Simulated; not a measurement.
# Charge state +1 of Cd_i (6-fold void) in CdS (F-43m)

Wanted: the geometry of Cd_i (6-fold void) at charge +1 in CdS (F-43m), and the states that it brings. We take a cell of 54 host atoms with 1 Cd put in.

Method: plane-wave PAW DFT, r2SCAN; relaxation and single points of a defect supercell at fixed charge in a uniform background.

## 1. Set-up

The cell holds 55 atoms: 28 Cd and 27 S. Cell: a = 12.471 Å, b = 12.471 Å, c = 12.471 Å, α = 60.0°, β = 60.0°, γ = 60.0°. It derives from CdS (space group F-43m). Nearest the centre at fractional (0.792, 0.792, 0.125): Cd55 at 0.00 Å, S54 at 2.44 Å, S32 at 2.44 Å, S44 at 2.44 Å, Cd37 at 2.44 Å, Cd13 at 2.44 Å, Cd51 at 2.44 Å, S50 at 3.82 Å. The cell carries charge +1.

Structure file:

```xyz
55
Lattice="0.0000 8.8180 8.8180 8.8180 0.0000 8.8180 8.8180 8.8180 0.0000" Properties=species:S:1:pos:R:3 pbc="T T T"
Cd    0.0000    0.0000    0.0000
S     4.4090    4.4090    4.4090
Cd    2.9393    2.9393    0.0000
S     7.3484    7.3484    4.4090
Cd    5.8787    5.8787    0.0000
S    10.2877   10.2877    4.4090
Cd    2.9393    0.0000    2.9393
S     7.3484    4.4090    7.3484
Cd    5.8787    2.9393    2.9393
S    10.2877    7.3484    7.3484
Cd    8.8180    5.8787    2.9393
S    13.2270   10.2877    7.3484
Cd    5.8787    0.0000    5.8787
S    10.2877    4.4090   10.2877
Cd    8.8180    2.9393    5.8787
S    13.2270    7.3484   10.2877
Cd   11.7574    5.8787    5.8787
S    16.1664   10.2877   10.2877
Cd    0.0000    2.9393    2.9393
S     4.4090    7.3484    7.3484
Cd    2.9393    5.8787    2.9393
S     7.3484   10.2877    7.3484
Cd    5.8787    8.8180    2.9393
S    10.2877   13.2270    7.3484
Cd    2.9393    2.9393    5.8787
S     7.3484    7.3484   10.2877
Cd    5.8787    5.8787    5.8787
S    10.2877   10.2877   10.2877
Cd    8.8180    8.8180    5.8787
S    13.2270   13.2270   10.2877
Cd    5.8787    2.9393    8.8180
S    10.2877    7.3484   13.2270
Cd    8.8180    5.8787    8.8180
S    13.2270   10.2877   13.2270
Cd   11.7574    8.8180    8.8180
S    16.1664   13.2270   13.2270
Cd    0.0000    5.8787    5.8787
S     4.4090   10.2877   10.2877
Cd    2.9393    8.8180    5.8787
S     7.3484   13.2270   10.2877
Cd    5.8787   11.7574    5.8787
S    10.2877   16.1664   10.2877
Cd    2.9393    5.8787    8.8180
S     7.3484   10.2877   13.2270
Cd    5.8787    8.8180    8.8180
S    10.2877   13.2270   13.2270
Cd    8.8180   11.7574    8.8180
S    13.2270   16.1664   13.2270
Cd    5.8787    5.8787   11.7574
S    10.2877   10.2877   16.1664
Cd    8.8180    8.8180   11.7574
S    13.2270   13.2270   16.1664
Cd   11.7574   11.7574   11.7574
S    16.1664   16.1664   16.1664
Cd    8.0832    8.0832   13.9619
```

Known beforehand: the electronic dielectric constant, 6.49, and the static one, 10.34, computed on the host (DFPT, PBEsol, on the r2SCAN cell), and a cell off the functional's own equilibrium shifts the ionic part.

The cell's shortest repeat is 12.5 Å.

Spin is on, and the cell's moment is fixed at 1 μB.

## 2. Relaxation, r2SCAN

Random displacements of about 0.05 Å break the site symmetry at the start, so that the relaxation can reach a distorted minimum if there is one. Forces are taken at one point at (¼, ¼, ¼). The cell holds 1 electron fewer than the neutral one, with a uniform background that keeps it neutral on the whole. The electron count is odd, so at least one spin is unpaired; this run locks the moment at 1 μB.

Input file qp1_M1.relax/input.yaml:

```yaml
crystal:
  lattice:
    - [0.0, 2.93934323, 2.93934323]
    - [2.93934323, 0.0, 2.93934323]
    - [2.93934323, 2.93934323, 0.0]
  atoms:
    - { symbol: Cd, position: [0.0, 0.0, 0.0] }
    - { symbol: S, position: [0.75, 0.75, 0.75] }
  supercell: [3, 3, 3]
  defects:
    - { interstitial: { symbol: Cd, position: [0.791667, 0.791667, 0.125] } }
total_charge: 1
basis:
  ecutwfc: 500
  xc_grid: 2
hamiltonian:
  xc: r2scan
  pseudopotentials: { kind: paw, paw: { folder: soft_1 } }
kpoints:
  mp_grid: { grid: [1, 1, 1], shift: [0.25, 0.25, 0.25] }
magnetization:
  spin_polarized: true
  initial_magnetization: 1
  spin_locking: { lock_magnetization: hard }
scf:
  occupations: { method: fixed }
  max_iter: 80
output:
  forces: true
  charged_corrections: { epsilon: 6.49, static_epsilon: 10.34 }
relax:
  f_tol: 0.02
  max_steps: 80
  random_displacement: { amplitude: 0.05, seed: 883 }
checkpoint:
  write: "../qp1_M1.relax.run"
  compress: false
  write_wavefunctions: true
  write_every: 100000
```

Command:

```bash
$ dft run input.yaml --threads 32 --pin off --max-ram 56524MiB --backend cuda --events-out ev --progress --plain --runs-dir out --max-vram 78GiB
```

The log of the run:

```text
[... repeated set-up lines and file paths are left out, and long positions are rounded to six places ...]
Warning: This run holds its total moment fixed (magnetization.spin_locking.lock_magnetization: hard) and mixes its density by anderson or broyden (scf.mixing.algorithm, typed or taken by auto). Slabs  [...]
Engine: dft, aarch64-unknown-linux-gnu
[...]
Pseudopotential: Cd, paw, valence charge 20, recommended cutoff 500 eV (meta_gga), soft_1/Cd.paw
Pseudopotential: S, paw, valence charge 6, recommended cutoff 500 eV (meta_gga), soft_1/S.paw
Functional definition: r2SCAN
[...]
Crystal: 55 atoms, lattice volume = 1371.338 Å³
Basis set: ecut = 500 eV, 34717 PW (Γ), exchange–correlation on 192×192×192 points (8 copies of the dense FFT grid, shifted against one another)
Bands: 434, of which v1, the nominal top of the filled ones, is band 361 counted from 1 (360 counted from 0)
[...]
SCF 3 converged in 7 iterations: F = -256015.264834 eV  dr2 = 7.92e-5
[...]
relax step   7: F+E_penalty+E_count = -256015.57079046 eV  Δ(F+E_penalty+E_count) = -1.036e-1 eV  max|allowed force component| = 2.284e-1 eV/Å  Δτ_max = 0.1928 Å  (7 SCF iters, dr2 threshold 5.40e-5 e [...]
[... the SCF cycles and remarks between the steps are left out from here to the last step ...]
relax step  10: F+E_penalty+E_count = -256015.76631316 eV  Δ(F+E_penalty+E_count) = -4.643e-3 eV  max|allowed force component| = 6.277e-2 eV/Å  Δτ_max = 0.0667 Å  (9 SCF iters, dr2 threshold 4.66e-7 e [...]
[...]
SCF 12 converged in 6 iterations: F = -256015.770642 eV  dr2 = 7.91e-7
[...]
relax step  13: F+E_penalty+E_count = -256015.77064223 eV  Δ(F+E_penalty+E_count) = -3.149e-8 eV  max|allowed force component| = 9.922e-3 eV/Å  Δτ_max = 0.0000 Å  (4 SCF iters, accepted)
[...]
--- Relaxed structure (13 steps of the walk, 13 accepted, 0 SCFs on fresh bases) ---
[...]
```

Run time: 20 s. Hardware: 1 × NVIDIA GB200 with 32 threads of Arm Neoverse V2, shared host; peak memory 3.3 GiB; 64 s of CPU time.

The steps of the relaxation:

```
step  energy less that of the first step (eV)  largest force component (eV/Å)
   1                                   0.0000                          4.3719
   2                                  -2.0973                          1.3375
   3                                  -2.6092                          0.2655
   4                                  -2.6706                          0.1457
   5                                  -2.7195                          0.2280
   6                                  -2.8116                          0.2324
   7                                  -2.9152                          0.2284
   8                                  -3.0263                          0.1246
   9                                  -3.1060                          0.0519
  10                                  -3.1107                          0.0628
  11                                  -3.1141                          0.0503
  12                                  -3.1150                          0.0098
  13                                  -3.1150                          0.0099
```

The atoms that moved most (Å, from the sites as typed, ahead of the random displacement, the mean shift of all atoms taken out):

```
atom      dx      dy      dz  length
Cd55   0.721   0.721   0.721   1.248
Cd13  -0.209  -0.012  -0.012   0.210
Cd51  -0.012  -0.012  -0.209   0.210
Cd37  -0.012  -0.209  -0.012   0.210
Cd15  -0.022   0.188  -0.022   0.191
Cd39   0.188  -0.022  -0.022   0.191
 Cd1  -0.022  -0.022   0.188   0.191
 Cd9  -0.075   0.039  -0.075   0.113
```

The largest force component ends at 0.0099 eV/Å, within the tolerance of 0.02 eV/Å. The energy fell by 3.12 eV, counted from the randomly displaced start.

Neighbours of Cd55 at the end:

```csv
atom,distance (Å)
S50,2.556
S44,2.559
S32,2.559
S54,2.559
Cd37,3.134
Cd51,3.135
Cd13,3.135
Cd1,3.142
Cd15,3.142
Cd39,3.142
```

## 3. Single point on the relaxed structure

The relaxed structure is kept and the sampling changed to a 2×2×2 shifted mesh. This run also reports how far each state near the gap is spread, and the spin density at the nuclei.

The sampling is now a 2×2×2 shifted mesh.

Input file qp1_M1.point/input.yaml:

```yaml
crystal:
  checkpoint: "../qp1_M1.relax.run"
  host: checkpoint
total_charge: 1
basis:
  ecutwfc: 500
  xc_grid: 2
hamiltonian:
  xc: r2scan
  pseudopotentials: { kind: paw, paw: { folder: soft_1 } }
kpoints:
  mp_grid: { grid: [2, 2, 2], shift: [0.5, 0.5, 0.5] }
magnetization:
  spin_polarized: true
  initial_magnetization: 1
  spin_locking: { lock_magnetization: hard }
scf:
  occupations: { method: fermi_dirac, width: 0.01 }
  max_iter: 80
output:
  forces: true
  eigenvalues: true
  charged_corrections:
    epsilon: 6.49
    static_epsilon: 10.34
    defect_position: [0.791667, 0.791667, 0.125]
  eigenstates: { localisation: true }
  populations: true
  efg: {}
checkpoint:
  read: "../qp1_M1.relax.run"
  write: "../qp1_M1.point.run"
  compress: false
  write_wavefunctions: false
  write_every: 100000
```

The log of the run:

```text
[...]
crystal.checkpoint: the structure is that of <dir>, a `relax` run, at its step 13: its result, under r2scan at a charge of 1 e; 55 atoms read, 0 with a starting moment; crystal.structure_sha256 for th [...]
Cd: output.efg is read without spin–orbit coupling, which moves field gradients at and beside such atoms by some per cent and up to a factor of two; PAW files take it under magnetization.noncollinear  [...]
[...]
Crystal: 55 atoms, lattice volume = 1371.338 Å³
Basis set: ecut = 500 eV, 34717 PW (Γ), exchange–correlation on 192×192×192 points (8 copies of the dense FFT grid, shifted against one another)
[...]
k-points: 4 of 8 (time reversal used)
[...]
SCF iter   1: F=—  HF=-256017.129954 eV  |F-HF|=—  |Δ(HF+E_count)|=         —  Δρ=7.90e-4 (↑7.83e-4 ↓7.90e-4)  dr2=6.98e-2  dr2_τ=4.75e-4  dr2_m=1.21e-3  M=1.000 μB ∫|m|=1.049 μB  β_m=1.20  ethr=9.35e [...]
[...]
SCF 1 converged in 12 iterations: F = -256017.128315 eV  dr2 = 1.25e-8
[...]
SCF converged after 12 iterations
[...]
--- Löwdin populations: 55 sites ---
[...]
spilling = 0.007081 (of n_electrons = 721.000000)
[...]
```

It took 11 s on 1 × NVIDIA GB200 with 32 threads; peak memory 3.9 GiB; 2.5 min of CPU time.

Under r2SCAN at a 2×2×2 shifted mesh the largest force component on this structure is 0.17 eV/Å, so it isn't at rest in these settings.

States next to the filling edge at the first k-point, on the run's own zero (eigenstates.tsv). The participation number counts the atoms that a state is spread over, of 55; bands count from 0.

```csv
spin,band,energy (eV),occupation,participation,largest share on,share
down,354,6.046,1.00,30.9,S8,0.04
down,355,6.089,1.00,36.9,S4,0.06
down,356,6.213,1.00,38.4,S2,0.04
down,357,6.213,1.00,38.4,S4,0.04
down,358,6.550,1.00,36.4,S6,0.04
down,359,6.550,1.00,36.4,S22,0.04
down,360,8.468,0.00,46.4,Cd55,0.05
down,361,9.363,0.00,20.1,Cd55,0.17
down,362,9.808,0.00,46.5,Cd3,0.06
down,363,10.044,0.00,43.6,Cd3,0.06
down,364,10.136,0.00,35.3,Cd13,0.06
up,355,6.076,1.00,35.8,S4,0.06
up,356,6.198,1.00,38.2,S4,0.04
up,357,6.198,1.00,38.2,S4,0.04
up,358,6.536,1.00,36.1,S6,0.05
up,359,6.536,1.00,36.1,S22,0.05
up,360,8.390,1.00,40.3,Cd55,0.07
up,361,9.254,0.00,21.6,Cd55,0.16
up,362,9.770,0.00,45.8,Cd3,0.06
up,363,10.007,0.00,43.4,Cd3,0.06
up,364,10.086,0.00,33.8,Cd13,0.06
up,365,10.087,0.00,33.8,Cd51,0.07
```

The largest moments in the atoms' spheres: Cd55 0.04, S32 0.04, S44 0.04, S54 0.04, S50 0.04, Cd3 0.02 μB.

Contact couplings A = (2/3) μ0 ge μB gN μN ρs / (2S h), for each element's most abundant magnetic isotope:

```
atom  isotope  distance from the centre (Å)  contact spin density (e/Å³)  A (MHz)
Cd55    111Cd                          1.25                         15.4  -2170.5
 Cd3    111Cd                          6.42                         4.85   -683.7
 Cd9    111Cd                          4.91                         4.08   -576.2
 Cd5    111Cd                          4.92                         4.08   -576.1
Cd21    111Cd                          4.92                         4.08   -576.1
Cd39    111Cd                          3.99                         1.35   -190.2
Cd15    111Cd                          3.99                         1.35   -190.2
 Cd1    111Cd                          3.99                         1.35   -190.1
Cd13    111Cd                          2.62                         1.29   -182.6
Cd37    111Cd                          2.63                         1.29   -182.6
```

From the caveats of place-levels on the r2SCAN run of this state at a 2×2×2 shifted mesh, each cut to its opening words:

- charge +1 (1 μB): it parts from the run at its places by a charge that spreads by about 2.8 Å along one vector (1.8 Å or more is wide), by its potential at epsilon 6.49, taken [...]
- charge +1 (1 μB): a band-filling correction moves a carrier to the host's band edge, which changes its energy by -0.302 eV
- charge +1 (1 μB): its moments are held at its close (magnetization.spin_locking), by a field of 0.285 eV a Bohr magneton, and its energy and levels are of the state that this [...]
- charge +1 (1 μB): flagged: stability check not made

## 4. Summary of results

```json
{
 "charge": "+1",
 "total moment": "1.00 μB, locked in the input",
 "energy gained in the first finished relaxation of this state as set up": "3.12 eV, from the start as set up",
 "largest displacement from the places given at the start": "1.25 Å",
 "neighbours of Cd55": "S 2.56, S 2.56, S 2.56, S 2.56, Cd 3.13, Cd 3.13, Cd 3.13, Cd 3.14, Cd 3.14, Cd 3.14 Å",
 "states at the filling edge": "highest filled above lowest empty"
}
```

What this shows: At charge +1 the cell relaxes by 3.12 eV from its start (a figure that depends in part on that start) in its first finished relaxation; after the last one (r2SCAN) atoms stand up to 1.25 Å from the places given at the start. place-levels (r2SCAN) holds charge +1 at 1 μB, and puts (+2/+1) at 1.55 eV (with band filling) and (+1/0) at 1.89 eV (with band filling) (no change of the lowest state) above the valence top, with a gap of 1.54 eV. The energy fell by 3.115 eV from the randomly displaced start; against the sites as typed, Cd55 ends farthest off, by 1.25 Å, once the mean shift is taken out. Cd55 ends 1.25 Å from where it was put, so the defect's name tells the start alone. Against a neutral run at the same places, place-levels reads the difference in charge as wide (2.79 Å where it is widest against the cell, wide from 1.76 Å); the carrier so read can be that of either run. Under r2SCAN at a 2×2×2 shifted mesh, the highest filled level lies above the lowest empty one, over k-points or spin channels, under a smearing of 0.01 eV. Under r2SCAN at a 2×2×2 shifted mesh, the place-levels run that reads this state adds a band-filling term of -0.30 eV, which it does where it finds carriers beyond a band edge of the host. Under r2SCAN the spin or a carrier reads as spread out; as far as it is, those hyperfine couplings shrink as the cell grows and aren't those of a centre alone. Keep in mind: r2SCAN makes the gap too small and tends to spread out bound carriers; spin–orbit coupling, which can matter with heavy atoms, is left out; force components of up to 0.17 eV/Å remain in a run at the final settings.

[Logs are printed without paths, hosts, clocks, repeated set-up lines and the standing remarks that a program may print on its own settings, such as how far it seeks lower states.]

[Hosts, paths, dates, database ids (printed as entryN), source tags and the programs' standing remarks are cut or masked in the printed files.]

[A defect's name tells the site on which it was built; relaxed atoms can leave that site.]

[For some hosts the program warned that the k-mesh of the response run may be too coarse for force constants and the static dielectric constant; such warnings are not shown here.]
